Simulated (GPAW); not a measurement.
# A GW chain in GPAW: Bi2Te3 (Tellurobismuthite), part 2 of 2

How does a plane-wave GW calculation on Bi2Te3 (Tellurobismuthite) run from the first input to the gap?

GPAW 26.7.0; LDA and many-body steps on it, plane waves. Known limits of the many-body steps: not at the basis limit; model gap, bands may invert with spin-orbit coupling; no spin-orbit coupling.

So far. Step 2 (Ground state): The gap is direct, at Γ. Step 3 (Empty states on the mesh, 4×4×4 mesh, 211 bands): On this mesh the gap is 0.182 eV.

## Step 4: Screening and self-energy, 4×4×4 mesh, 201 bands, screening to 65 eV

Now the one-shot GW correction: screening in the RPA, then the self-energy of the levels asked for.

This step: G0W0 on LDA, plane waves, PAW.

run.py reads:

```python
import json
import numpy as np
from gpaw.mpi import world
from gpaw.response.g0w0 import G0W0

gw = G0W0('full.gpw',
    filename='gw',
    kpts=[0],
    bands=(22, 26),
    ecut=65,
    nbands=201,
    integrate_gamma='WS',
    ppa=True)
gw.calculate()
res = {mode: {k: v for k, v in r.items() if k != 'sigma_eskwn'}
       for mode, r in gw.all_results.items()}

if world.rank == 0:
    with open('result.json', 'w') as f:
        json.dump(res, f, default=lambda x: x.tolist())
```

Launch:

```sh
mpirun -n 8 gpaw python run.py
```

Numbers of over 12 decimals in the logs are rounded to 6 here.

What it wrote:

```text
Using integrator: PointIntegrator
FrequencyGridDescriptor(from 0.000+0.000j to 0.000+27.211j eV, 2 points)
Nonperiodic BCs:  [False False False]
Using integrator: PointIntegrator
FrequencyGridDescriptor(from 0.000+0.000j to 0.000+27.211j eV, 2 points)
Nonperiodic BCs:  [False False False]
  ___  _ _ _
 |   || | | |
 | | || | | |
 |__ ||_____|
 |___|

BZ k-points: Symmetries present (total): 12

  [... matrices ...]
64 k-points: 4 x 4 x 4 Monkhorst-Pack grid + [1/8,1/8,1/8]
13 k-points in the irreducible part of the Brillouin zone
       k-points in crystal coordinates                weights
   0:     0.00000000    0.00000000    0.00000000          1/64
   1:     0.25000000    0.00000000   -0.25000000          6/64
   2:     0.25000000    0.00000000    0.00000000          6/64
   3:     0.25000000    0.25000000   -0.25000000          6/64
   4:     0.25000000    0.25000000    0.00000000          6/64
   5:     0.25000000    0.25000000    0.25000000          2/64
   6:     0.50000000    0.00000000    0.00000000          3/64
   7:     0.50000000    0.25000000   -0.25000000          6/64
   8:     0.50000000    0.25000000    0.00000000         12/64
   9:     0.50000000    0.25000000    0.25000000          6/64
          ...
  12:     0.50000000    0.50000000    0.50000000          1/64

Distributing spins, k-points and bands (1 x 1 x 4) over 8 processes
Number of blocks: 1

Quasi particle states:
k-points (IBZ indices): [0]
Band range: (22, 26)
  [... matrices ...]
Computational parameters:
Plane wave cut-off: 65 eV
Number of bands: 201
Coulomb cutoff: None
Broadening: 0.1 eV

fxc modes: GW
Kernel: RPA
Using Godby-Needs plasmon-pole approximation:
  Fitting energy: i*E0, E0 = 1.000 Hartree
Summing all q:

Calculating screened Coulomb potential
No Coulomb truncation
FrequencyGridDescriptor(from 0.000+0.000j to 0.000+27.211j eV, 2 points)
Removing empty qpoint cache files...

Calculating chi0 body with:
    Ground state adapter containing:
    Number of spins: 1
    Number of kpoints: 64
    Number of irreducible kpoints: 13
    Number of completely occupied states: 24
    Number of partially occupied states: 24
    Occupied states memory: 57.6650390625 M / cpu

    Linear response parametrization:
    q_c: [0.0, 0.0, 0.0]
    Number of frequency points: 2
    Planewave cutoff: 65.0
    Number of bands: 201
    Number of planewaves: 187
    Broadening (eta): 1e-06
    comm.size: 8
    kncomm.size: 8
    blockcomm.size: 1

    Memory estimate of potentially large arrays:
        chi0_wGG: 1.067169 M / cpu
Integrating chi0 body.

Symmetries of q_c:
    Direct symmetries (Uq -> q): 12
    Indirect symmetries (TUq -> q): 0
In total 12 allowed symmetries.

  [... matrices ...]
13 groups of equivalent kpoints. 79.6875% reduction.

Integral kind: response function
Integrating chi0 head and wings.

Symmetries of q_c:
    Direct symmetries (Uq -> q): 12
    Indirect symmetries (TUq -> q): 0
In total 12 allowed symmetries.

  [... matrices ...]
13 groups of equivalent kpoints. 79.6875% reduction.

Integral kind: response function wings

Calculating chi0 body with:
    Ground state adapter containing:
    Number of spins: 1
    Number of kpoints: 64
    Number of irreducible kpoints: 13
    Number of completely occupied states: 24
    Number of partially occupied states: 24
    Occupied states memory: 57.6650390625 M / cpu

[... the further q-points ...]

Results:
f:      Occupation numbers
eps:     KS-eigenvalues [eV]
vxc:     KS vxc [eV]
exx:     Exact exchange [eV]
sigma:   Self-energies [eV]
dsigma:  Self-energy derivatives
Z:       Renormalization factors
qp:      QP-energies [eV]

k-point 0 (0): (0.000, 0.000, 0.000)                GW
band       f     eps     vxc     exx   sigma  dsigma       Z      qp
                                                                   GW
  22   1.000   4.805 -14.255 -15.287   1.245  -0.292   0.774   4.969
  23   1.000   5.661 -14.710 -14.564   0.348  -0.280   0.781   6.047
  24   0.000   5.844 -13.244 -10.083  -2.511  -0.263   0.792   6.358
  25   0.000   6.267 -13.244 -10.110  -2.583  -0.272   0.786   6.701
```

Wall time 9.5 min (8 MPI ranks of Intel Xeon Platinum 8488C (Sapphire Rapids), shared host); peak memory 7.5 GiB.

This step gave:

| Property | Result |
| --- | --- |
| G0W0 gap on the points computed | 0.3111 eV |
| least direct G0W0 gap on the computed points | 0.3111 eV |
| Z at the valence top | 0.7814 |
| Z at the conduction bottom | 0.7919 |
| starting gap on the mesh | 0.1822 eV |
| k of the valence top | 0, 0, 0 |
| k of the conduction bottom | 0, 0, 0 |

The gap on the mesh goes from 0.18 eV to 0.31 eV, a correction of +0.13 eV.

Limits: finite bands, cutoff and mesh; model gap, bands may invert with spin-orbit coupling; no spin-orbit coupling. v1 is the top filled band, c1 the lowest empty one. Levels before and after the correction, in eV, zero at the valence-band top of each column:

|  | conduction bottom | valence top |
| --- | --- | --- |
| Kohn-Sham | 0.18 | 0.00 |
| G0W0 | 0.31 | 0.00 |

|  | level | energy (eV) |
| --- | --- | --- |
| Kohn-Sham | Γ v2 | -0.857 |
| Kohn-Sham | Γ v1 | 0.000 |
| Kohn-Sham | Γ c1 | 0.182 |
| Kohn-Sham | Γ c2 | 0.606 |
| G0W0 | Γ v2 | -1.078 |
| G0W0 | Γ v1 | 0.000 |
| G0W0 | Γ c1 | 0.311 |
| G0W0 | Γ c2 | 0.654 |

## Step 5: Where the time went

Times are wall times on 8 MPI ranks of Intel Xeon Platinum 8488C (Sapphire Rapids), shared host, good to a factor of about two.

| step | time | share | memory (GiB) |
| --- | --- | --- | --- |
| ground state | 29 s | 4 % | 2.8 |
| empty states on the mesh | 2.1 min | 17 % | 3.6 |
| screening and self-energy | 9.5 min | 79 % | 7.5 |

## Step 6: Results

```yaml
lda_gap: 0.18 eV, direct
g0w0_gap_on_the_mesh: 0.31 eV
gw_settings: 4×4×4 mesh, 201 bands, screening to 65 eV, Godby-Needs plasmon pole
known_limits: not at the basis limit; model gap, bands may invert with spin-orbit coupling; no spin-orbit coupling
```

G0W0 moves the gap on the mesh from 0.18 eV to 0.31 eV (+0.13 eV), with Z of 0.78 and 0.79 at the edges. Only 1 of the mesh's irreducible points was corrected, so a valley elsewhere could overtake. The dearest step here is «screening and self-energy». Against experiment, by G0W0@LDA: the gap of 0.31 eV lies +0.17 eV from the measured 145 meV (indirect, 300 K, on BaF2 (111), 2014); the gap of 0.31 eV lies +0.14 eV from the measured 170 meV (kind not stated, quoted 2014); the direct gap of 0.31 eV lies +0.14 eV from the measured 175 ± 10 meV (direct, quoted 2023); the gap of 0.31 eV lies +0.18 eV from the measured 130 meV (kind not stated, quoted 2014); the gap of 0.31 eV lies +0.17 eV from the measured 0.14 eV (indirect, 300 K, 2024). An exciton line or allowed optical edge lies below the quasiparticle gap by the binding energy; a forbidden edge can push the onset above it. The calculation has static nuclei and no excitons; a measured gap holds zero-point and thermal motion, which mostly lowers it. With atoms this heavy the missing spin-orbit coupling can matter too. Bands and cutoff are finite, so the gap is not at the basis limit. The miss can reach some tenths of an eV and take either sign; the mesh is an error of its own. These stock PAW sets were not made for GW; the filled d or f shell of Te lies in the frozen core, which bears on start and correction. In the G0W0 run levels were corrected at 1 k point alone, so a gap called «on the mesh» is the least over those, and an edge elsewhere would be missed. Where an edge is built on 6p states of lead, bismuth or thallium, scalar-relativistic gaps usually stand too wide, by a few tenths to over one eV. With atoms this heavy and so narrow a gap, spin-orbit coupling can invert the bands. These scalar-relativistic gaps are then model values, not to be set against experiment, and a spin-orbit change taken from DFT can't simply be added.

[Paths, hosts, dates, memory and timing lines, banners, echoed tables and standing remarks are left out of the program output.]

[Logs are printed without paths, hosts, clocks, repeated set-up lines and the standing remarks that a program may print on its own settings, such as how far it seeks lower states.]

[Runs of the session that timed out or met a known fault of the program may be left out.]

[Hosts, paths, dates, database ids (printed as entryN), source tags and the programs' standing remarks are cut or masked in the printed files.]
